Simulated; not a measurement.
# Gd2CCl: parallel and opposed starts

Wanted: the moments of Gd2CCl and the energy of each order that was tried.

Program: an electronic-structure code. Level of theory: PBEsol with U = 6 eV on Gd f; plane-wave spin-polarised DFT, collinear, default PAW files, self-consistent single point. Results are calculated unless marked as measured.

In doubt: warnings of the run leave room for a lower electronic state (steps 3, 4, 5), so energies may not be the lowest and differences between runs may mislead.

### 1. Set-up

It takes space group R-3m (No. 166, trigonal). Conventional cell: a = 3.697 Å, b = 3.697 Å, c = 20.573 Å, α = 90.00°, β = 90.00°, γ = 120.00°. Gd has 3 C at 2.50 Å and 3 Cl at 3.02 Å nearest. Nearest to C lie 6 Gd at 2.50 Å. Cl has 6 Gd at 3.02 Å nearest. Farther neighbours and most contacts between anions are not listed.

### 2. Run 1 (ferro ++)

A self-consistent run from these starting moments shows which magnetic state they lead to.

All moments start parallel, the simplest order.

Contents of input.yaml:

```yaml
crystal:
  lattice:
    - [1.8485340378, 1.0672516243, 6.8577207822]
    - [-1.8485340378, 1.0672516243, 6.8577207822]
    - [0.0, -2.1345032486, 6.8577207822]
  atoms:
    - { symbol: Gd, position: [0.77051407, 0.77051407, 0.77051407], spin: 7.0 }
    - { symbol: Gd, position: [0.22948593, 0.22948593, 0.22948593], spin: 7.0 }
    - { symbol: C, position: [0.5, 0.5, 0.5] }
    - { symbol: Cl, position: [0.0, 0.0, 0.0] }
magnetization:
  spin_polarized: true
kpoints:
  mp_grid: { grid: [10, 10, 10] }
hamiltonian:
  xc: pbesol
  hubbard:
    sites: [{ species: Gd, l: f, u_eff: 6.0 }]
    projectors: ortho-atomic
scf:
  occupations: { method: fermi_dirac, width: 0.15 }
checkpoint:
  write: ground.run
  compress: false
  write_wavefunctions: false
  write_every: 100000
```

The run is started by

```
$ dft run input.yaml --threads 4 --pin off --max-ram 8192MiB --backend cpu --events-out ev --progress --plain --runs-dir out
```

Numbers of over 12 decimals in the logs are rounded to 6 here.

The program printed:

```text
basis.fft_grid_basis auto: the FFT boxes are laid along the combinations [[1, 0, -1], [0, 1, -1], [0, 0, 1]] of the cell's own vectors, 3.697, 3.697 and 7.182 Å long. The dense box has 25×25×50 points. Along the cell's own vectors, as sized, it would have 50×50×50, 4.00 times as many. Of the 12 symmetry operations that the crystal satisfies within crystal.symmetry.tolerance (time reversal apart; of a slab, those that [...]
band count auto-derived: 38 (N_el = 47.0; filled up to band 24; 37 by the electrons, moments and atoms)
Engine: dft, aarch64-unknown-linux-gnu
Pseudopotentials: kind: paw
Pseudopotential: Gd, paw, valence charge 18, recommended cutoff 420 eV (normal), Gd.paw
Pseudopotential: C, paw, valence charge 4, recommended cutoff 420 eV (normal), C.paw
Pseudopotential: Cl, paw, valence charge 7, recommended cutoff 420 eV (normal), Cl.paw
Functional definition: PBEsol
  exchange = pbesol_x
  correlation = pbesol_c
Crystal: 4 atoms, lattice volume = 81.176 Å³
Basis set: ecut = 420 eV, 1571 PW (Γ), FFT grids on a1−a3, a2−a3, a3
Bands: 38, of which v1, the nominal top of the filled ones, is band 24 counted from 1 (23 counted from 0)
Symmetry: 12 space group operations
Space group: R-3m (ITA 166), of the structure as read, at distance tolerance 4.3e-5 Å
Magnetic group: BNS 166.97 (UNI 1327), of the structure as read, at distance tolerance 4.3e-5 Å
k-points: 116 of 1000
Non-local potential: Gd, projectors of the file, l = 0: 3, l = 1: 2, l = 2: 2, l = 3: 3
Non-local potential: C, projectors of the file, l = 0: 2, l = 1: 2, l = 2: 1
Non-local potential: Cl, projectors of the file, l = 0: 2, l = 1: 2, l = 2: 2
PAW form: soft (Blöchl's): semilocal exchange-correlation on the pseudo side does not see the compensation charge
PAW frozen core: Gd, regenerated for the run's functional, and the local potential with it (the file was generated under x = pbe(κ = 0.804, μ = 0.219515), c = pbe(β = 0.066725))
PAW frozen core: C, regenerated for the run's functional, and the local potential with it (the file was generated under x = pbe(κ = 0.804, μ = 0.219515), c = pbe(β = 0.066725))
PAW frozen core: Cl, regenerated for the run's functional, and the local potential with it (the file was generated under x = pbe(κ = 0.804, μ = 0.219515), c = pbe(β = 0.066725))
PAW one-centre angular grid: Gd, 590 points (default); XC on 64 Gauss nodes
PAW one-centre angular grid: C, 110 points (default); XC on 64 Gauss nodes
PAW one-centre angular grid: Cl, 110 points (default); XC on 64 Gauss nodes
Initial density: superposition of atomic densities (chi_scale 0.1, normalization cell, long waves kept (reshape's long-wave potential 0.24 eV rms))
Starting moments: Σ|m| = 14 μB on 2 of 4 sites
Initial wavefunctions: pseudopotential atomic-orbital guess
Functional: x = pbesol(κ = 0.804, μ = 0.123457), c = pbesol(β = 0.046)
SCF iter   1: F=—  HF=-19781.470509 eV  |F-HF|=—  |Δ(HF+E_count)|=         —  Δρ=9.02e-2 (↑8.73e-2 ↓9.02e-2)  dr2=1.25e2  dr2_m=3.88e-1  M=13.993 μB ∫|m|=14.125 μB  β_m=0.30  ethr=3.10e-3  ⟨swp⟩=5.2  Hψ=33251  notcnv=0
Mixer restart at iter 1: flushing history
preconditioner: auto → Kerker (q_TF=auto, 2.491 Å⁻¹)  [metal: Δε(μ)=0.005 eV  Ē_g=13.685 eV  σ=0.150 eV  W_gap=0.01  n_scr=28 (ndim 8)  ℏωp=27.0 eV  f_vac=0.000  D(μ)=3.39/eV (n_scr^D=28)]
spin=Collinear: Kerker preconditioning applied to the charge; magnetization (m = ρ↑ − ρ↓) channel mixes plain (no charge-response kernel on spin).
SCF iter   2: F=—  HF=-19772.372034 eV  |F-HF|=—  |Δ(HF+E_count)|=    9.10e0  Δρ=4.79e-2 (↑3.94e-2 ↓4.79e-2)  dr2=2.99e1  dr2_m=3.56e-1  M=14.055 μB ∫|m|=14.277 μB  β_m=0.42  ethr=3.10e-3  ⟨swp⟩=3.4  Hψ=19155  notcnv=0
SCF iter   3: F=—  HF=-19769.970089 eV  |F-HF|=—  |Δ(HF+E_count)|=    2.40e0  Δρ=2.53e-2 (↑2.13e-2 ↓2.53e-2)  dr2=9.18e0  dr2_m=1.38e-1  M=14.255 μB ∫|m|=14.490 μB  β_m=0.56  ethr=3.10e-3  ⟨swp⟩=3.6  Hψ=19202  notcnv=0  defer=84
SCF iter   4: F=—  HF=-19768.649278 eV  |F-HF|=—  |Δ(HF+E_count)|=    1.32e0  Δρ=1.24e-2 (↑1.24e-2 ↓1.12e-2)  dr2=3.00e0  dr2_m=3.38e-3  M=14.382 μB ∫|m|=14.660 μB  β_m=0.63  ethr=3.10e-3  ⟨swp⟩=4.3  Hψ=18180  notcnv=0  defer=74
SCF iter   5: F=—  HF=-19768.117633 eV  |F-HF|=—  |Δ(HF+E_count)|=   5.32e-1  Δρ=8.46e-3 (↑7.60e-3 ↓8.46e-3)  dr2=1.54e0  dr2_m=2.20e-3  M=14.426 μB ∫|m|=14.731 μB  β_m=0.68  ethr=3.10e-3  ⟨swp⟩=3.7  Hψ=16541  notcnv=0  defer=49
SCF iter   6: F=—  HF=-19767.761800 eV  |F-HF|=—  |Δ(HF+E_count)|=   3.56e-1  Δρ=5.74e-3 (↑4.51e-3 ↓5.74e-3)  dr2=5.00e-1  dr2_m=2.08e-3  M=14.452 μB ∫|m|=14.784 μB  β_m=0.72  ethr=3.10e-3  ⟨swp⟩=4.0  Hψ=16107  notcnv=0  defer=50
SCF iter   7: F=—  HF=-19767.661720 eV  |F-HF|=—  |Δ(HF+E_count)|=   1.00e-1  Δρ=3.12e-3 (↑2.75e-3 ↓3.12e-3)  dr2=1.42e-1  dr2_m=9.05e-5  M=14.458 μB ∫|m|=14.797 μB  β_m=0.84  ethr=1.06e-3  ⟨swp⟩=3.9  Hψ=15224  notcnv=0  defer=21
SCF iter   8: F=—  HF=-19767.624118 eV  |F-HF|=—  |Δ(HF+E_count)|=         —  Δρ=1.19e-3 (↑9.59e-4 ↓1.19e-3)  dr2=1.54e-2  dr2_m=3.72e-5  M=14.449 μB ∫|m|=14.788 μB  β_m=0.84  ethr=3.02e-4  ⟨swp⟩=3.3  Hψ=14841  notcnv=0  defer=22
Mixer restart at iter 8: flushing history
SCF iter   9: F=—  HF=-19767.621421 eV  |F-HF|=—  |Δ(HF+E_count)|=   2.70e-3  Δρ=7.13e-4 (↑7.13e-4 ↓6.31e-4)  dr2=5.37e-3  dr2_m=3.31e-5  M=14.445 μB ∫|m|=14.780 μB  β_m=0.92  ethr=3.28e-5  ⟨swp⟩=2.4  Hψ=15588  notcnv=0  defer=11
SCF iter  10: F=—  HF=-19767.620662 eV  |F-HF|=—  |Δ(HF+E_count)|=   7.59e-4  Δρ=6.05e-4 (↑6.05e-4 ↓3.60e-4)  dr2=2.18e-3  dr2_m=3.93e-5  M=14.443 μB ∫|m|=14.775 μB  β_m=0.76  ethr=1.14e-5  ⟨swp⟩=2.4  Hψ=14570  notcnv=0  defer=10
SCF iter  11: F=—  HF=-19767.619799 eV  |F-HF|=—  |Δ(HF+E_count)|=   8.63e-4  Δρ=1.78e-4 (↑1.70e-4 ↓1.78e-4)  dr2=4.76e-4  dr2_m=8.35e-7  M=14.440 μB ∫|m|=14.770 μB  β_m=0.88  ethr=4.63e-6  ⟨swp⟩=2.5  Hψ=15118  notcnv=0  defer=10
SCF iter  12: F=—  HF=-19767.619691 eV  |F-HF|=—  |Δ(HF+E_count)|=   1.08e-4  Δρ=7.08e-5 (↑6.98e-5 ↓7.08e-5)  dr2=3.46e-5  dr2_m=5.63e-8  M=14.438 μB ∫|m|=14.768 μB  β_m=0.94  ethr=1.01e-6  ⟨swp⟩=2.3  Hψ=10595  notcnv=0  defer=10
SCF iter  13: F=—  HF=-19767.619691 eV  |F-HF|=—  |Δ(HF+E_count)|=   7.05e-8  Δρ=1.90e-5 (↑1.77e-5 ↓1.90e-5)  dr2=2.15e-6  dr2_m=3.35e-8  M=14.438 μB ∫|m|=14.769 μB  β_m=0.97  ethr=7.37e-8  ⟨swp⟩=2.3  Hψ=11251  notcnv=0  defer=10
SCF iter  14: F=—  HF=-19767.619692 eV  |F-HF|=—  |Δ(HF+E_count)|=   3.62e-7  Δρ=8.44e-6 (↑8.44e-6 ↓5.94e-6)  dr2=2.13e-7  dr2_m=3.87e-9  M=14.439 μB ∫|m|=14.769 μB  β_m=0.98  ethr=4.58e-9  ⟨swp⟩=2.2  Hψ=12817  notcnv=0  defer=10
iter 15 met the thresholds in force, and the SCF goes on: an eigenvalue changes by 0.55 meV, over its tolerance of 0.50 meV (output.eigenvalues, Limitations)
SCF iter  15: F=-19767.619692 eV  HF=-19767.619692 eV  |F-HF|=2.31e-8  |Δ(HF+E_count)|=   2.33e-8  Δρ=3.68e-6 (↑2.44e-6 ↓3.68e-6)  dr2=5.09e-8  dr2_m=8.49e-10  M=14.439 μB ∫|m|=14.769 μB  β_m=0.99  ethr=2.13e-10  ⟨swp⟩=7.2  Hψ=41241  notcnv=0
SCF iter  16: F=-19767.619692 eV  HF=-19767.619692 eV  |F-HF|=4.95e-10  |Δ(HF+E_count)|=  1.71e-10  Δρ=7.83e-7 (↑6.99e-7 ↓7.83e-7)  dr2=2.64e-9  dr2_m=6.18e-11  M=14.439 μB ∫|m|=14.769 μB  ethr=1.08e-10  ⟨swp⟩=1.0  Hψ=21859  notcnv=0
SCF 1 converged in 16 iterations: F = -19767.619692 eV  dr2 = 2.64e-9
  greatest PAW one-centre occupation: 0.998 electrons in one spin orbital (limit 2), on the Gd atom at site 1 (counted from 0), in its partial waves of l = 0
SCF converged after 16 iterations
an eigenvalue changed by more than its tolerance at an iteration that met the thresholds in force, so the SCF went on 1 time: the last check found none over its tolerance
Magnetization: 14.4387 μB (30.7193 up, 16.2807 down)
Absolute magnetization: 14.7691 μB (∫|ρ↑−ρ↓|, with the PAW one-centre terms)
Spin contamination: 0.0344 ħ² per cell (⟨S²⟩ above its minimum at these occupations)
Per-site moments (μB) at R_I (Å): [(6.986231, 1.029299), (6.986231, 1.029299), (-0.150463, 1.029299), (-0.00534986, 1.245764)]
Free energy (F): -19767.619692 eV
Harris-Foulkes:  -19767.619692 eV  (|F-HF|=4.95e-10)
Internal energy: -19767.531014 eV  (E = F + TS)
E sigma→0 (E₀):  -19767.575353 eV
Entropy (-TS):   -0.088678 eV (-22.170 meV/atom)
Fermi energy:    13.163903 eV
--- Per-component energies (eV) ---
  E_band       = -30.820589
  E_kinetic    = 1062.539391
  E_local      = -4595.102916  (includes V_loc(G=0)·N_el)
  E_nonlocal   = 629.591817
  E_hartree    = 1906.930588
  E_xc         = -621.278989
  E_vxc        = -691.192359  (∫ρ·V_xc dr)
  E_hubbard    = 0.237238  (on-site DFT+U / exact-exchange correction)
  E_vhub       = -41.665524  (the Hubbard potential's part of the band-sum identity)
  E_paw        = -13425.517243  (= ΣΔE_a)
  E_vpaw       = -208.850668  (= ΣTr[D̂ρ^β])
  E_aug_tail   = 0.000098  (compensation charges beyond the density's cutoff)
  E_ewald      = -4726.352871
  E_core_change = 1.421874  (= ΣΔE_core)
  E_smearing   = -0.088678  (= −TS)
  E_closure    = 0.000000  (closes the sum)
  Σ components = -19767.619692   (vs F -19767.619692, Δ=0.00e0)
Occupation matrices written to <dir>
```

Elapsed: 26 s, on 4 threads of Arm Neoverse V1, shared host; peak memory 0.9 GiB; 94 s of CPU time.

Site moment by atom:

```csv
atom,site moment (μB)
Gd1,6.99
Gd2,6.99
C3,-0.15
Cl4,-0.01
```

The run ends ferromagnetic, with moments up to 6.99 μB.

### 3. Run 2 (antiferro +−)

Opposed moments come next; the k mesh has the same density, so that energies compare.

input.yaml: that of step 2 with these lines changed.

```diff
@@ -7,3 +7,3 @@
     - { symbol: Gd, position: [0.77051407, 0.77051407, 0.77051407], spin: 7.0 }
-    - { symbol: Gd, position: [0.22948593, 0.22948593, 0.22948593], spin: 7.0 }
+    - { symbol: Gd, position: [0.22948593, 0.22948593, 0.22948593], spin: -7.0 }
     - { symbol: C, position: [0.5, 0.5, 0.5] }
```

The program printed:

```text
[...]
Crystal: 4 atoms, lattice volume = 81.176 Å³
Basis set: ecut = 420 eV, 1571 PW (Γ), FFT grids on a1−a3, a2−a3, a3
Bands: 38, of which v1, the nominal top of the filled ones, is band 24 counted from 1 (23 counted from 0)
Symmetry: 6 space group operations
[...]
k-points: 116 of 1000 (time reversal used)
[...]
Starting moments: Σ|m| = 14 μB on 2 of 4 sites
Starting magnetic order: antiferromagnet; an inversion exchanges its spin sublattices: spin-degenerate at every k-point
[...]
SCF iter   1: F=—  HF=-19781.520339 eV  |F-HF|=—  |Δ(HF+E_count)|=         —  Δρ=8.90e-2 (↑8.90e-2 ↓8.90e-2)  dr2=1.25e2  dr2_m=3.95e-1  M=-0.000 μB ∫|m|=14.243 μB  β_m=0.30  ethr=3.10e-3  ⟨swp⟩=5.1  Hψ=34111  notcnv=0
[...]
SCF iter  14: F=-19767.593438 eV  HF=-19767.593438 eV  |F-HF|=4.17e-8  |Δ(HF+E_count)|=   3.62e-8  Δρ=4.08e-6 (↑2.84e-6 ↓4.08e-6)  dr2=5.03e-8  dr2_m=1.14e-9  M=0.000 μB ∫|m|=14.434 μB  ethr=1.96e-10  ⟨swp⟩=1.6  Hψ=24846  notcnv=0
SCF 1 converged in 14 iterations: F = -19767.593438 eV  dr2 = 5.03e-8
[...]
WARN: an SCF from ferromagnetic starting moments (-7.00, -7.00, 0.00, 0.00 Bohr magnetons, atom by atom) was not made, by what the run has read of turns of its moments that order reads lower: the deck asks for what bars it, or types moments that do (magnetization.spin_polarized, in the input reference, names some of the keys), or the run goes by scf.lower_state_search: light, the default, which as a rule tries one only behind a close that has lost an order of both signs, or on which an open d or half-filled 4f shell of a PAW file has lost a moment that was set nearer to Hund's than to what is left; [rest of the remark cut]
SCF converged after 14 iterations
Magnetization: 0.0000 μB (23.5000 up, 23.5000 down)
Absolute magnetization: 14.4337 μB (∫|ρ↑−ρ↓|, with the PAW one-centre terms)
[...]
Per-site moments (μB) at R_I (Å): [(6.960984, 1.029299), (-6.960975, 1.029299), (-6.165866766547308e-7, 1.029299), (5.8520232890266196e-9, 1.245764)]
Free energy (F): -19767.593438 eV
[...]
Internal energy: -19767.490207 eV  (E = F + TS)
E sigma→0 (E₀):  -19767.541822 eV
Entropy (-TS):   -0.103231 eV (-25.808 meV/atom)
Fermi energy:    13.135319 eV
[...]
Occupation matrices written to <dir>
```

It took 35 s on 4 threads; peak memory 0.89 GiB; 2.1 min of CPU time.

Site moment by atom:

```csv
atom,site moment (μB)
Gd1,6.96
Gd2,-6.96
C3,0.00
Cl4,0.00
```

The run ends antiferromagnetic, with moments up to 6.96 μB, 6.56 meV an atom above the first run in free energy.

### 4. Run 3 (antiferro q=(0,1/2,1/2) +−+−)

Wavevectors q are in fractions of the reciprocal vectors of the first cell as typed.

This order needs a doubled cell of 8 atoms.

input.yaml, the sections that differ from step 3:

```yaml
crystal:
  lattice:
    - [1.8485340378, 1.0672516243, 6.8577207822]
    - [-3.6970680756, 2.1345032486, 13.7154415644]
    - [-1.8485340378, -1.0672516243, 13.7154415644]
  atoms:
    - { symbol: Gd, position: [0.77051407, 0.0, 0.77051407], spin: 7.0 }
    - { symbol: Gd, position: [0.77051407, 0.5, 0.77051407], spin: -7.0 }
    - { symbol: Gd, position: [0.22948593, 0.0, 0.22948593], spin: 7.0 }
    - { symbol: Gd, position: [0.22948593, 0.5, 0.22948593], spin: -7.0 }
    - { symbol: C, position: [0.5, 0.0, 0.5] }
    - { symbol: C, position: [0.5, 0.5, 0.5] }
    - { symbol: Cl, position: [0.0, 0.0, 0.0] }
    - { symbol: Cl, position: [0.0, 0.5, 0.0] }
kpoints:
  mp_grid: { grid: [10, 5, 10] }
# magnetization, hamiltonian, scf, checkpoint: as in step 3
```

The program printed:

```text
[...]
Crystal: 8 atoms, lattice volume = 162.351 Å³
Basis set: ecut = 420 eV, 3175 PW (Γ)
Bands: 75, of which v1, the nominal top of the filled ones, is band 47 counted from 1 (46 counted from 0)
Symmetry: 4 space group operations
[...]
k-points: 156 of 500
[...]
Per-site moments (μB) at R_I (Å): [(6.969381, 1.029299), (-6.969384, 1.029299), (6.969381, 1.029299), (-6.969384, 1.029299), (0.052828, 1.029299), (-0.052823, 1.029299), (0.00232648, 1.245764), (-0.00232663, 1.245764)]
Free energy (F): -39535.205283 eV
[...]
Internal energy: -39535.013077 eV  (E = F + TS)
E sigma→0 (E₀):  -39535.109180 eV
Entropy (-TS):   -0.192206 eV (-24.026 meV/atom)
Fermi energy:    13.128658 eV
[...]
Occupation matrices written to <dir>
[key lines of the parts left out:]
SCF converged after 18 iterations (11 of them in the search for the orbital order of the open f shells)
Magnetization: -0.0000 μB (47.0000 up, 47.0000 down)
```

It took 4.3 min on 4 threads; peak memory 3.3 GiB; 17 min of CPU time.

Site moment by atom:

```csv
atom,site moment (μB)
Gd1,6.97
Gd2,-6.97
Gd3,6.97
Gd4,-6.97
C5,0.05
C6,-0.05
Cl7,0.00
Cl8,0.00
```

The run ends antiferromagnetic, with moments up to 6.97 μB, 4.26 meV an atom above the first run in free energy.

### 5. Order 4, typed as antiferro q=(0,0,1/2) +−−+

A self-consistent run from these starting moments shows which magnetic state they lead to.

This order needs a doubled cell of 8 atoms.

This run holds the same structure in another cell (b 14.364 → 7.182 Å, c 13.881 → 14.364 Å, α 14.9 → 29.8°, β 26.1 → 29.8°).

input.yaml, the sections that differ from step 4:

```yaml
crystal:
  lattice:
    - [1.8485340378, 1.0672516243, 6.8577207822]
    - [-1.8485340378, 1.0672516243, 6.8577207822]
    - [0.0, -4.2690064972, 13.7154415644]
  atoms:
    - { symbol: Gd, position: [0.77051407, 0.77051407, 0.385257035], spin: 7.0 }
    - { symbol: Gd, position: [0.77051407, 0.77051407, 0.885257035], spin: -7.0 }
    - { symbol: Gd, position: [0.22948593, 0.22948593, 0.114742965], spin: -7.0 }
    - { symbol: Gd, position: [0.22948593, 0.22948593, 0.614742965], spin: 7.0 }
    - { symbol: C, position: [0.5, 0.5, 0.25] }
    - { symbol: C, position: [0.5, 0.5, 0.75] }
    - { symbol: Cl, position: [0.0, 0.0, 0.0] }
    - { symbol: Cl, position: [0.0, 0.0, 0.5] }
kpoints:
  mp_grid: { grid: [10, 10, 5] }
# magnetization, hamiltonian, scf, checkpoint: as in step 4
```

The program printed:

```text
[...]
Crystal: 8 atoms, lattice volume = 162.351 Å³
Basis set: ecut = 420 eV, 3155 PW (Γ)
Bands: 75, of which v1, the nominal top of the filled ones, is band 47 counted from 1 (46 counted from 0)
Symmetry: 4 space group operations
[...]
k-points: 141 of 500
[...]
Free energy (F): -39535.204066 eV
[...]
Internal energy: -39534.997404 eV  (E = F + TS)
E sigma→0 (E₀):  -39535.100735 eV
Entropy (-TS):   -0.206662 eV (-25.833 meV/atom)
Fermi energy:    13.129722 eV
[...]
Occupation matrices written to <dir>
[key lines of the parts left out:]
SCF converged after 18 iterations (11 of them in the search for the orbital order of the open f shells)
Magnetization: -0.0000 μB (47.0000 up, 47.0000 down)
```

It took 3.7 min on 4 threads; peak memory 2.9 GiB; 15 min of CPU time.

The run ends antiferromagnetic, with moments up to 6.97 μB, 4.41 meV an atom above the first run in free energy.

(Part 1 of 2 ends here.)

[Logs and program files are shortened in this print: banners, set-up blocks, solver, clock and traceback lines can be left out without a mark of their own.]

[Logs are printed without paths, hosts, clocks, repeated set-up lines and the standing remarks that a program may print on its own settings, such as how far it seeks lower states.]

[Hosts, paths, dates, database ids (printed as entryN), source tags and the programs' standing remarks are cut or masked in the printed files.]

[Where a cell is said to come from a database of computed structures, the database is the Materials Project.]
